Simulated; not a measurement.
# BP (F-43m): V_P-Be_B, q = +1, part 2 of 2

Aim: the structure, spin and electronic states of V_P-Be_B in BP (F-43m) with charge +1. The model is a cell of 54 host atoms with 1 site emptied and Be put on another atom's site.

Plane-wave PAW DFT, r2SCAN; relaxation and single points of a defect supercell at fixed charge in a uniform background.

So far: The structure; Relaxation, r2SCAN.

### Step 3. Levels and charges at this geometry

Level of this step: plane-wave PAW DFT, r2SCAN; single point of a charged defect supercell on the structure relaxed with r2SCAN; PAW set soft_1.

This run also reports how far each state near the gap is spread, and the spin density at the nuclei.

Input file qp1_M1.point/input.yaml:

```yaml
crystal:
  checkpoint: "../qp1_M1.relax.run"
  host: checkpoint
total_charge: 1
basis:
  ecutwfc: 500
  xc_grid: 2
hamiltonian:
  xc: r2scan
  pseudopotentials: { kind: paw, paw: { folder: soft_1 } }
kpoints:
  mp_grid: { grid: [2, 2, 2], shift: [0.5, 0.5, 0.5] }
magnetization:
  spin_polarized: true
  initial_magnetization: 1
  spin_locking: { lock_magnetization: hard }
scf:
  occupations: { method: fixed }
  max_iter: 60
output:
  forces: true
  eigenvalues: true
  charged_corrections:
    epsilon: 9.31
    static_epsilon: 9.42
    defect_position: [0.291667, 0.625, 0.625]
  eigenstates: { localisation: true }
  populations: true
  efg: {}
checkpoint:
  read: "../qp1_M1.relax.run"
  write: "../qp1_M1.point.run"
  compress: false
  write_wavefunctions: false
  write_every: 100000
```

On the command line:

```
dft run input.yaml --threads 4 --pin off --max-ram 7536MiB --backend cpu --events-out ev --progress --plain --runs-dir out
```

Numbers of over 12 decimals in the logs are rounded to 6 here.

The log of the run:

```text
[...]
crystal.checkpoint: the structure is that of <dir>, a `relax` run, at its step 11: its result, under r2scan at a charge of 1 e; 53 atoms read, 0 with a starting moment; crystal.structure_sha256 for this input is
[...]
Crystal: 53 atoms, lattice volume = 630.129 Å³
Basis set: ecut = 500 eV, 16049 PW (Γ), exchange–correlation on 144×144×144 points (8 copies of the dense FFT grid, shifted against one another)
Bands: 158, of which v1, the nominal top of the filled ones, is band 105 counted from 1 (104 counted from 0)
Symmetry: 1 space group operations
[...]
k-points: 4 of 8 (time reversal used)
[...]
Stability of the state it starts from, as read at its close in the collinear treatment: not read, because the mixer in use, unlike msr1, does not test its closes by its own steps (another_mixer); its run was given moments
Starting moments: Σ|m| = 1 μB on 53 of 53 sites; this step starts from the density that it was given
[...]
SCF iter   1: F=—  HF=-23931.519076 eV  |F-HF|=—  |Δ(HF+E_count)|=         —  Δρ=5.52e-7 (↑5.52e-7 ↓5.51e-7)  dr2=6.14e-9  dr2_τ=1.55e-11  dr2_m=1.84e-12  M=1.000 μB ∫|m|=1.109 μB  β_m=1.20  ethr=9.40e-12  ⟨swp⟩=3.5  Hψ=2948  notcnv=0
[...]
SCF iter   2: F=-23931.519076 eV  HF=-23931.519076 eV  |F-HF|=1.33e-9  |Δ(HF+E_count)|=   1.01e-9  Δρ=4.24e-7 (↑4.21e-7 ↓4.24e-7)  dr2=3.52e-9  dr2_τ=8.77e-12  dr2_m=1.25e-12  M=1.000 μB ∫|m|=1.109 μB  ethr=2.94e-12  ⟨swp⟩=2.0  Hψ=1742  notcnv=0
SCF 1 converged in 2 iterations: F = -23931.519076 eV  dr2 = 3.52e-9
[...]
this state was not tested for a lower state beside it, because the mixer in use, unlike msr1, does not test its closes by its own steps (another_mixer; see scf.mixing.algorithm and scf.lower_state_search)
SCF converged after 2 iterations
Magnetization: 1.0000 μB (105.0000 up, 104.0000 down)
Absolute magnetization: 1.1102 μB (∫|ρ↑−ρ↓|, with the PAW one-centre terms)
[...]
Per-site moments (μB) at R_I (Å): [(0.0016479, 0.808882), (0.00332319, 0.798844), (0.00174486, 0.807292), [... 50 left out ...]
Free energy (F): -23931.519076 eV
[...]
Internal energy: -23931.519076 eV  (E = F + TS)
E sigma→0 (E₀):  -23931.519076 eV
Fermi energy:    8.564688 (↑ 8.543171, ↓ 8.564688) eV
[...]
--- Forces (eV/Å), atoms counted from 1 ---
  atom   1  B     -0.00042657     0.00068672    -0.00004027
  atom   2  P      0.00073934    -0.00250745    -0.00017200
  [... 8 atoms left out ...]
  atom  11  P      0.00191517    -0.00122668     0.00093009
  [... 1 atom left out ...]
  atom  13  P     -0.00235639    -0.00139508     0.00093672
  [... 1 atom left out ...]
  atom  15  P      0.00217206    -0.00206030     0.00183135
  atom  16  B     -0.00034616    -0.00245352    -0.00198830
  [... 4 atoms left out ...]
  atom  21  P     -0.00109726     0.00040490    -0.00183770
  [... 3 atoms left out ...]
  atom  25  P     -0.00062169    -0.00136323    -0.00050186
  [... 1 atom left out ...]
  atom  27  P      0.00057992    -0.00203470     0.00098924
  atom  28  B     -0.00117070    -0.00219752     0.00072255
  [... 3 atoms left out ...]
  atom  32  B     -0.00159569    -0.00007988    -0.00110115
  [... 1 atom left out ...]
  atom  34  Be     0.00002289     0.00287397     0.00012995
  [... 19 atoms left out ...]
  max |Σ_I F_I| component: 7.98e-4 eV/Å
--- PAW observables at the nuclei: V_zz in 10²¹ V/m², potentials from the cell's mean, atoms counted from 1 ---
  [... 20 lines on atoms farther from the defect left out ...]
  atom  11  P  V_zz =    -4.373327   η = 0.3249   by run symmetry: allowed
            electrostatic potential = -1495.434983 V   contact ρ = 16084.249528 e/Å³   contact ρ_s (e/Å³): all electrons +0.041434, valence +0.035823
  [... 2 lines on atoms farther from the defect left out ...]
  atom  13  P  V_zz =    +1.628204   η = 0.4218   by run symmetry: allowed
[...]
atom  15  P  V_zz =    -5.436769   η = 0.1704   by run symmetry: allowed
[...]
atom  16  B  V_zz =    +2.799247   η = 0.0073   by run symmetry: allowed
[...]
atom  21  P  V_zz =    +1.629129   η = 0.4360   by run symmetry: allowed
[...]
atom  25  P  V_zz =    +1.615244   η = 0.4065   by run symmetry: allowed
[...]
atom  27  P  V_zz =    -5.015420   η = 0.2267   by run symmetry: allowed
[...]
atom  28  B  V_zz =    +2.803414   η = 0.0099   by run symmetry: allowed
[...]
atom  32  B  V_zz =    +2.800156   η = 0.0036   by run symmetry: allowed
[...]
atom  34  Be V_zz =    +1.230838   η = 0.1059   by run symmetry: allowed
[...]
--- Charged-cell corrections in eV (Makov–Payne, q = +1.000 e, ε = 9.310 of the electrons, 9.420 with the ions) ---
[...]
E_corr1          = +0.260537  (monopole, q²α_M/2εL)
  F Makov-Payne    = n/a  (the rows are of the electrons' constant alone; dft place-levels tells what screens the charge)
[...]
--- Band table (eV; the first three rows and the last of 8) ---
[...]
[... further k-points left out ...]
--- Löwdin populations: 53 sites ---
  site symbol       q [e]    m [muB]
     0      B      3.6184     0.0022
     1      P      4.2739     0.0046
  [... 8 atoms left out ...]
    10      P      4.7997     0.0352
  [... 1 atom left out ...]
    12      P      4.2741    -0.0078
  [... 1 atom left out ...]
    14      P      4.8235     0.0087
    15      B      3.4558     0.2066
  [... 4 atoms left out ...]
    20      P      4.2743    -0.0064
  [... 3 atoms left out ...]
    24      P      4.2743    -0.0084
  [... 1 atom left out ...]
    26      P      4.8135     0.0199
    27      B      3.4554     0.1989
  [... 3 atoms left out ...]
    31      B      3.4556     0.2161
  [... 1 atom left out ...]
    33     Be      0.6004     0.0250
  [... 19 atoms left out ...]
  spilling = 0.009930 (of n_electrons = 209.000000)
```

Run time: 54 s. Hardware: 4 threads of Arm Neoverse V1, shared host; peak memory 2.9 GiB; 3.5 min of CPU time.

From eigenstates.tsv, first k-point; energies on the run's zero. The participation number counts the atoms that a state is spread over, of 53; bands count from 0.

```csv
spin,band,energy (eV),occupation,participation,largest share on,share
down,98,7.354,1.00,40.7,B30,0.05
down,99,7.678,1.00,46.5,B9,0.03
down,100,7.836,1.00,33.8,P15,0.08
down,101,7.865,1.00,34.2,P11,0.08
down,102,8.142,1.00,12.2,B28,0.15
down,103,8.565,1.00,31.9,P15,0.07
down,104,8.637,0.00,30.3,P11,0.08
down,105,10.602,0.00,15.0,B28,0.20
down,106,10.614,0.00,15.7,B32,0.20
down,107,10.861,0.00,51.4,P8,0.03
down,108,10.914,0.00,37.5,B28,0.08
up,99,7.509,1.00,18.8,B16,0.12
up,100,7.747,1.00,46.2,B32,0.04
up,101,7.816,1.00,33.8,P15,0.08
up,102,7.819,1.00,34.0,P11,0.08
up,103,8.522,1.00,31.9,P15,0.07
up,104,8.543,1.00,32.0,P11,0.07
up,105,10.232,0.00,8.5,B32,0.29
up,106,10.244,0.00,8.5,B28,0.28
up,107,10.822,0.00,51.5,P4,0.03
up,108,10.850,0.00,48.4,B32,0.03
up,109,10.856,0.00,47.9,B28,0.03
```

Under r2SCAN at the first k-point of a 2×2×2 shifted mesh, the highest filled state is spin down, spread over 32 of 53 atoms, and the lowest empty one, 0.07 eV above it, is spin down, spread over 30 of 53 atoms.

Löwdin populations of the atoms near the centre, and their excess over far atoms of the same element, which can also hold differences between inequivalent host sites (the log counts sites from 0):

```
atom  distance from the centre (Å)  electrons  excess
Be34                          0.92      0.600       -
 P15                          2.51      4.824   0.542
 P27                          2.51      4.813   0.532
 P11                          2.51      4.800   0.518
 B32                          2.68      3.456  -0.158
 B16                          2.68      3.456  -0.158
 B28                          2.68      3.455  -0.158
 P25                          3.35      4.274  -0.008
```

The largest moments in the atoms' spheres: B32 0.07, B16 0.06, B28 0.06, Be34 0.03, B40 0.01, B18 0.01 μB.

Isotropic hyperfine couplings from the contact spin densities (Fermi contact term with core polarisation, no dipolar part), the largest:

| atom | isotope | distance from the centre (Å) | contact spin density (e/Å³) | A (MHz) |
| --- | --- | --- | --- | --- |
| B32 | 11B | 2.68 | 0.190 | 40.3 |
| B16 | 11B | 2.68 | 0.178 | 37.8 |
| B28 | 11B | 2.68 | 0.169 | 35.9 |
| P11 | 31P | 2.51 | 0.0414 | 11.1 |
| P4 | 31P | 4.04 | -0.0331 | -8.9 |
| B48 | 11B | 5.17 | 0.0418 | 8.9 |
| B18 | 11B | 5.17 | 0.0417 | 8.9 |
| B40 | 11B | 5.17 | 0.0416 | 8.8 |
| P45 | 31P | 4.04 | -0.0311 | -8.4 |
| P35 | 31P | 5.64 | -0.0292 | -7.8 |

### Step 4. Results

| Property | Result |
| --- | --- |
| charge | +1 |
| total moment | 1.00 μB, locked in the input |
| energy gained in the first finished relaxation of this state as set up | 2.20 eV, from the randomly displaced start |
| largest displacement from the ideal sites | 0.23 Å |
| atoms nearest to the centre | Be 0.92, P 2.51, P 2.51, P 2.51, B 2.68, B 2.68, B 2.68 Å |
| highest filled state at the first k-point | spin down, spread over 32 of 53 atoms |
| lowest empty state at the first k-point | 0.07 eV above it, spin down, spread over 30 of 53 atoms |

**Reading.** At charge +1 the cell relaxes by 2.20 eV from its start (a figure that depends in part on that start) in its first finished relaxation; after the last one (r2SCAN) atoms stand up to 0.23 Å from the ideal sites; at the first k-point the highest filled state is spread over 32 of 53 atoms and the lowest empty one lies 0.07 eV above it. The energy fell by 2.199 eV from the randomly displaced start; against the sites as typed, B28 ends farthest off, by 0.23 Å, once the mean shift is taken out. Under r2SCAN the spin or a carrier reads as spread out; as far as it is, those hyperfine couplings shrink as the cell grows and aren't those of a centre alone. Limits: r2SCAN makes the gap too small and tends to spread out bound carriers.

[Logs are printed without paths, hosts, clocks, repeated set-up lines and the standing remarks that a program may print on its own settings, such as how far it seeks lower states.]

[Hosts, paths, dates, database ids (printed as entryN), source tags and the programs' standing remarks are cut or masked in the printed files.]

[A defect's name tells the site on which it was built; relaxed atoms can leave that site.]

[For some hosts the program warned that the k-mesh of the response run may be too coarse for force constants and the static dielectric constant; such warnings are not shown here.]
